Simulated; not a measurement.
# CdF2 (model structure): convergence and level of theory in optics

How far do the settings move the optical read-outs of CdF2 (model structure)? The structure is a model built here, which may or may not match a known phase.

Calculated with an electronic-structure code; DFT, PBE, plane-wave PAW, default files, scalar-relativistic, independent-particle optical response without local fields.

### 1. Starting point

The cell holds 3 atoms: 1 Cd and 2 F. Cell: a = 2.954 Å, b = 2.954 Å, c = 28.265 Å, α = 90.0°, β = 90.0°, γ = 60.0°. All Cl replaced by F in a single layer of CdCl2. Vacuum lies along c. The height across the vacuum is the one that the program set for its solve, not the one typed.

### 2. Relaxation

Spectra hang on bond lengths, so the cell is first brought to its minimum.

This step: DFT, PBE, plane-wave PAW, default files, scalar-relativistic, relaxation.

input.yaml reads:

```yaml
crystal:
  lattice:
    - [2.95387931, 0.0, 0.0]
    - [1.47693966, 2.55813452, 0.0]
    - [0.0, 0.0, 18.91]
  atoms:
    - { symbol: Cd, position: [0.66666667, 0.66666667, 0.5] }
    - { symbol: F, position: [0.0, 0.0, 0.55903418] }
    - { symbol: F, position: [0.33333333, 0.33333333, 0.44096582] }
  periodic: [true, true, false]
kpoints:
  mp_grid: { grid: [10, 10, 1] }
scf:
  occupations: { method: fermi_dirac, width: 0.05 }
hamiltonian:
  xc: pbe
  pseudopotentials: { kind: paw }
output:
  forces: true
  stress: true
relax:
  f_tol: 0.02
  max_steps: 50
  cell: {}
```

Command:

```sh
$ dft run input.yaml --threads 4 --pin off --max-ram 8192MiB --backend cpu --events-out ev --progress --plain --runs-dir out
```

Numbers of over 12 decimals in the logs are rounded to 6 here.

Log:

```text
[...]
F+E_penalty+E_count = -9871.95635408 eV   max|allowed force component| = 8.326e-5 eV/Å   (the final SCF, on the basis selected at the relaxed cell)
  cell:  # Å, volume = 309.0449 Å³
    - [3.553189, -3.472441903360472e-9, 0]
    - [1.776595, 3.077152, 0]
    - [0, 0, 28.265345]
  atoms:
    - { symbol: Cd, position: [0.666667, 0.666667, 0.334509] }
    - { symbol: F, position: [-2.4117065584867495e-18, 6.462148247273635e-19, 0.369686] }
    - { symbol: F, position: [0.333333, 0.333333, 0.299331] }
[key lines of the parts left out:]
SCF converged after 5 iterations
Free energy (F): -9871.956354 eV
Fermi energy:    -6.777886 eV
P = ½ c Tr σ = -0.0000 N/m
```

It took 18 s on 4 threads of Intel Xeon Platinum 8375C at 2.90GHz (Ice Lake), shared host; peak memory 0.63 GiB; 60 s of CPU time.

With the open boundary the program solves in a cell lengthened to 28.3 Å along the normal; volumes below are of that cell.

The steps of the relaxation:

```csv
step,energy less that of the first step (eV),largest force component (eV/Å),volume (Å³)
1,0.0000,3.7874,213.58
2,-1.4065,0.9998,234.90
3,-1.7834,0.2459,257.24
4,-1.8360,0.0343,273.68
5,-1.8389,0.0204,271.29
6,-1.8389,0.0073,271.38
7*,-2.0722,0.0163,271.38
8,-2.1659,0.0064,285.99
9,-2.1902,0.0169,306.26
10,-2.1932,0.0024,304.33
11*,-2.2355,0.0049,304.33
12,-2.2358,0.0085,307.50
13,-2.2353,0.0072,308.77
14*,-2.2379,0.0076,308.77
15,-2.2377,0.0001,309.04
16*,-2.2379,0.0001,309.04
```

Relaxation steps marked * repeat the geometry before them on a plane-wave basis chosen anew for their cell, so energy and pressure can jump there.

The run keeps the 12 symmetry operations that it works with, so distortions that break them were not tested.

```csv
cell as run,before,after,change
a (Å),2.954,3.553,+20.3 %
b (Å),2.954,3.553,+20.3 %
```

The atoms that moved most (Å, along periodic axes as changes of fractional coordinates times the final cell, across vacuum about the mean position):

```csv
atom,dx,dy,dz,length
F2,0.000,0.000,-0.122,0.122
F3,0.000,0.000,0.122,0.122
```

The relaxed structure:

```xyz
3
Lattice="3.5532 0.0000 0.0000 1.7766 3.0772 0.0000 0.0000 0.0000 28.2653" Properties=species:S:1:pos:R:3
Cd    3.5532    2.0514    9.4550
F     0.0000    0.0000   10.4493
F     1.7766    1.0257    8.4607
```

The relaxation ends with a largest force component of 8.3e-5 eV/Å.

### 3. Spectrum

With the density converged, the vertical transitions are summed over the zone.

This step: DFT, PBE, plane-wave PAW, default files, scalar-relativistic, independent-particle optical response without local fields.

input.yaml reads:

```yaml
crystal:
  lattice:
    - [3.5531894149, -3.5e-09, 0.0]
    - [1.7765947104, 3.077152296, 0.0]
    - [0.0, 0.0, 16.99]
  atoms:
    - { symbol: Cd, position: [0.6666666667, 0.6666666667, 0.5] }
    - { symbol: F, position: [0.0, 0.0, 0.5585224801] }
    - { symbol: F, position: [0.3333333333, 0.3333333333, 0.4414775199] }
kpoints:
  mp_grid: { grid: [9, 9, 1] }
scf:
  occupations: { method: fixed }
hamiltonian:
  xc: pbe
  pseudopotentials: { kind: paw }
output:
  optics:
    e_range: [0, 15]
    de: 0.05
    sigma: 0.15
    nscf_kmesh: { grid: [15, 15, 1] }
    bands: { spectra_wanted_up_to: 15 }
```

Log:

```text
[...]
Crystal: 3 atoms, lattice volume = 185.764 Å³
Basis set: ecut = 420 eV, 3591 PW (Γ)
Bands: 21, of which v1, the nominal top of the filled ones, is band 17 counted from 1 (16 counted from 0)
[...]
k-points: 12 of 81
[...]
SCF 1 converged in 9 iterations: F = -9871.956495 eV  dr2 = 4.45e-13
[...]
SCF converged after 9 iterations
Free energy (F): -9871.956495 eV
[...]
Fermi energy:    -5.602698 eV
[...]
(head of the table of spectra)
# eps_inf(xx yy zz) = 1.458120 1.458120 1.367494
# eps_inf_bands = all
# eps_inf_summed_bands(xx yy zz) = 1.370236 1.370236 1.282307
# eps_inf_completed(xx yy zz) = 1.458120 1.458120 1.367494
# k_sum = mesh_cells
# eps2_relative_error = 0.0006
# eps_inf_relative_error = 0.0052
# f_sum_n_eff(xx yy zz) = 7.170508 7.170508 7.155867 of n_electrons = 34.000000
# f_sum_n_eff_momentum_only(xx yy zz) = 5.290628 5.290628 5.201180
# n_bands = 43
# n_bands_set_by = photon_energy
# valid_up_to_ev = 20.553779
# evaluated_top_ev = 123.650000
# all_electron_strengths = true
# band_completion = completed
# lanczos_steps = 9
# wanted_up_to_ev = 15.000000
# change_inside_cells = 0.0008 (estimated)
```

The job ended after 12 s (4 threads; peak memory 0.96 GiB; 46 s of CPU time).

This step gave:

| Item | Value |
| --- | --- |
| static polarisability along x | 0.6194 Å |
| onset (0.5 % absorbance, or the direct gap if higher) | 4.853 eV |
| strongest absorbance peak | 9.483 eV |
| peak absorbance | 7.472 % |
| least direct gap on the mesh | 3.871 eV |
| bands summed | 43 |
| spectra valid up to | 20.55 eV |
| program's estimate of the k-sum error in Im epsilon | 0.06 % |
| electrons in the f-sum | 7.171 |

The absorbance of the free sheet, E ∥ x or y has structure finer than the step of the table below, so its rows give means over 0.5 eV, whole bins alone (the curve runs from 0 to 15 eV). Peaks (eV: height): 9.50: 7.45, 12.25: 4.77, 13.70: 4.15.

Table of absorbance of the free sheet, E ∥ x or y by photon energy; means over each step:

```csv
photon energy (eV),"absorbance of the free sheet, E ∥ x or y (%)"
3.5,2.5e-4
4.0,0.0564
4.5,0.217
5.0,1.57
5.5,2.49
6.0,2.22
6.5,2.03
7.0,1.94
7.5,2.66
8.0,2.60
8.5,2.81
9.0,4.11
9.5,6.36
10.0,2.71
10.5,2.25
11.0,2.16
11.5,2.61
12.0,4.35
12.5,4.00
13.0,2.87
13.5,3.93
14.0,3.72
14.5,4.11
```

### 4. Settings drawn wide

A setting or two is moved away from the usual value to see whether the spectrum cares.

input.yaml, as its differences from that of step 3:

```diff
@@ -13,2 +13,3 @@
   occupations: { method: fixed }
+  lower_state_search: "off"
 hamiltonian:
```

Log:

```text
[...]
Crystal: 3 atoms, lattice volume = 185.764 Å³
Basis set: ecut = 420 eV, 3591 PW (Γ)
Bands: 21, of which v1, the nominal top of the filled ones, is band 17 counted from 1 (16 counted from 0)
[...]
k-points: 12 of 81
[...]
SCF 1 converged in 9 iterations: F = -9871.956495 eV  dr2 = 4.45e-13
[...]
SCF converged after 9 iterations
Free energy (F): -9871.956495 eV
[...]
Fermi energy:    -5.602698 eV
[...]
(head of the table of spectra)
# eps_inf(xx yy zz) = 1.458120 1.458120 1.367494
# eps_inf_bands = all
# eps_inf_summed_bands(xx yy zz) = 1.370236 1.370236 1.282307
# eps_inf_completed(xx yy zz) = 1.458120 1.458120 1.367494
# k_sum = mesh_cells
# eps2_relative_error = 0.0006
# eps_inf_relative_error = 0.0052
# f_sum_n_eff(xx yy zz) = 7.170508 7.170508 7.155867 of n_electrons = 34.000000
# f_sum_n_eff_momentum_only(xx yy zz) = 5.290628 5.290628 5.201180
# n_bands = 43
# n_bands_set_by = photon_energy
# valid_up_to_ev = 20.553779
# evaluated_top_ev = 123.650000
# all_electron_strengths = true
# band_completion = completed
# lanczos_steps = 9
# wanted_up_to_ev = 15.000000
# change_inside_cells = 0.0008 (estimated)
```

Wall time 9.7 s (4 threads); peak memory 0.97 GiB.

The absorbance of the free sheet has structure finer than the step of the table below, so its rows give means over 0.5 eV, whole bins alone (the curve runs from 0 to 15 eV). Peaks (eV: height): base run 9.50: 7.45, 12.25: 4.77, 13.70: 4.15; settings drawn wide 9.50: 7.45, 12.25: 4.77, 13.70: 4.15.

The runs together. Table of absorbance of the free sheet by photon energy; means over each step:

```csv
photon energy (eV),base run (%),settings drawn wide (%)
3.5,2.5e-4,2.5e-4
4.0,0.0564,0.0564
4.5,0.217,0.217
5.0,1.57,1.57
5.5,2.49,2.49
6.0,2.22,2.22
6.5,2.03,2.03
7.0,1.94,1.94
7.5,2.66,2.66
8.0,2.60,2.60
8.5,2.81,2.81
9.0,4.11,4.11
9.5,6.36,6.36
10.0,2.71,2.71
10.5,2.25,2.25
11.0,2.16,2.16
11.5,2.61,2.61
12.0,4.35,4.35
12.5,4.00,4.00
13.0,2.87,2.87
13.5,3.93,3.93
14.0,3.72,3.72
14.5,4.11,4.11
```

The static polarisability stays at 0.619 Å, the least direct gap stays at 3.87 eV, the onset stays at 4.85 eV and the strongest peak stays at 9.48 eV, in 78 % of the base run's time.

### 5. Spin-orbit coupling

Does spin-orbit coupling matter here? It needs spinor wave functions, so it costs several times more.

This step: DFT, PBE, plane-wave PAW, default files, with spin-orbit coupling, independent-particle optical response without local fields.

input.yaml, as its differences from that of step 4:

```diff
@@ -13,6 +13,8 @@
   occupations: { method: fixed }
-  lower_state_search: "off"
 hamiltonian:
   xc: pbe
-  pseudopotentials: { kind: paw }
+  pseudopotentials: { kind: paw_fr }
+magnetization:
+  noncollinear: true
+  spin_orbit: true
 output:
```

Log:

```text
[...]
Crystal: 3 atoms, lattice volume = 185.764 Å³
Basis set: ecut = 420 eV, 3591 PW (Γ)
Bands: 42, of which v1, the nominal top of the filled ones, is band 34 counted from 1 (33 counted from 0)
[...]
k-points: 12 of 81
[...]
SCF 1 converged in 10 iterations: F = -9874.642773 eV  dr2 = 4.21e-12
[...]
SCF converged after 10 iterations
Magnetization: |M| = 0.0000 μB,  M = (+0.0000, +0.0000, +0.0000) μB
[...]
Free energy (F): -9874.642773 eV
[...]
Fermi energy:    -5.562969 eV
[...]
(head of the table of spectra)
# eps_inf(xx yy zz) = 1.458677 1.458677 1.367839
# eps_inf_bands = all
# eps_inf_summed_bands(xx yy zz) = 1.369774 1.369774 1.281605
# eps_inf_completed(xx yy zz) = 1.458677 1.458677 1.367839
# k_sum = mesh_cells
# eps2_relative_error = 0.0007
# eps_inf_relative_error = 0.0053
# f_sum_n_eff(xx yy zz) = 7.095696 7.095696 7.073823 of n_electrons = 34.000000
# f_sum_n_eff_momentum_only(xx yy zz) = 5.241644 5.241644 5.140668
# n_bands = 85
# n_bands_set_by = photon_energy
# valid_up_to_ev = 20.539031
# evaluated_top_ev = 123.650000
# all_electron_strengths = true
# band_completion = completed
# lanczos_steps = 9
# wanted_up_to_ev = 15.000000
# change_inside_cells = 0.0009 (estimated)
```

It took 63 s on 4 threads; peak memory 1.8 GiB.

This step gave:

```
static polarisability along x                         : 0.6201 Å
onset (0.5 % absorbance, or the direct gap if higher) : 4.848 eV
strongest absorbance peak                             : 9.459 eV
peak absorbance                                       : 7.486 %
least direct gap on the mesh                          : 3.831 eV
bands summed                                          : 85
spectra valid up to                                   : 20.54 eV
program's estimate of the k-sum error in Im epsilon   : 0.07 %
electrons in the f-sum                                : 7.096
```

The absorbance of the free sheet has structure finer than the step of the table below, so its rows give means over 0.5 eV, whole bins alone (the curve runs from 0 to 15 eV). Peaks (eV: height): base run 9.50: 7.45, 12.25: 4.77, 13.70: 4.15; spin-orbit coupling 9.45: 7.48, 12.20: 4.72.

The runs together. Table of absorbance of the free sheet by photon energy; means over each step:

```csv
photon energy (eV),base run (%),spin-orbit coupling (%)
3.5,2.5e-4,3.3e-4
4.0,0.0564,0.0580
4.5,0.217,0.220
5.0,1.57,1.56
5.5,2.49,2.49
6.0,2.22,2.22
6.5,2.03,2.03
7.0,1.94,1.95
7.5,2.66,2.67
8.0,2.60,2.60
8.5,2.81,2.81
9.0,4.11,4.15
9.5,6.36,6.38
10.0,2.71,2.66
10.5,2.25,2.26
11.0,2.16,2.16
11.5,2.61,2.67
12.0,4.35,4.39
12.5,4.00,3.86
13.0,2.87,2.96
13.5,3.93,3.98
14.0,3.72,3.69
14.5,4.11,4.27
```

The static polarisability hardly moves (0.6194 to 0.6201 Å), the least direct gap goes from 3.87 to 3.83 eV, the onset stays at 4.85 eV and the strongest peak goes from 9.48 to 9.46 eV, at 5.1 times the base run's time.

### 6. Runs side by side

Times are for 4 threads of Intel Xeon Platinum 8375C at 2.90GHz (Ice Lake), shared host. The runs compared:

```csv
no.,run,least direct gap on the mesh (eV),static polarisability along x (Å),strongest absorbance peak (eV),"onset (0.5 % absorbance, or the direct gap if higher) (eV)",time,memory (GiB)
1,spectrum,3.871,0.6194,9.483,4.853,12 s,0.96
2,settings drawn wide,3.871,0.6194,9.483,4.853,9.7 s,0.97
3,spin-orbit coupling,3.831,0.6201,9.459,4.848,63 s,1.8
```

### 7. Summary of results

```json
{
 "static polarisability along x": "0.619 Å",
 "onset (0.5 % absorbance, or the direct gap if higher)": "4.85 eV",
 "strongest absorbance peak": "9.48 eV",
 "peak absorbance": "7.47 %"
}
```

The static polarisability changes by under 1 % in “spin-orbit coupling” and “settings drawn wide”. The absorbance passes 0.5 % only at 4.85 eV, 0.98 eV above the least direct gap: the lowest transitions are weak or forbidden for this polarisation, or few states take part. Excitons and phonon-assisted transitions are missing, and so are local fields; PBE gaps are as a rule too small, which pulls the onset down and the polarisability up. In the base run ε includes the program's bounded estimate of what the bands above those summed add. In the base run the cell is 17.0 Å high, and the in-plane polarisability is (ε − 1) times that height over 4π; a run in another cell uses its own height.

[Logs are printed without paths, hosts, clocks, repeated set-up lines and the standing remarks that a program may print on its own settings, such as how far it seeks lower states.]

[Hosts, paths, dates, database ids (printed as entryN), source tags and the programs' standing remarks are cut or masked in the printed files.]
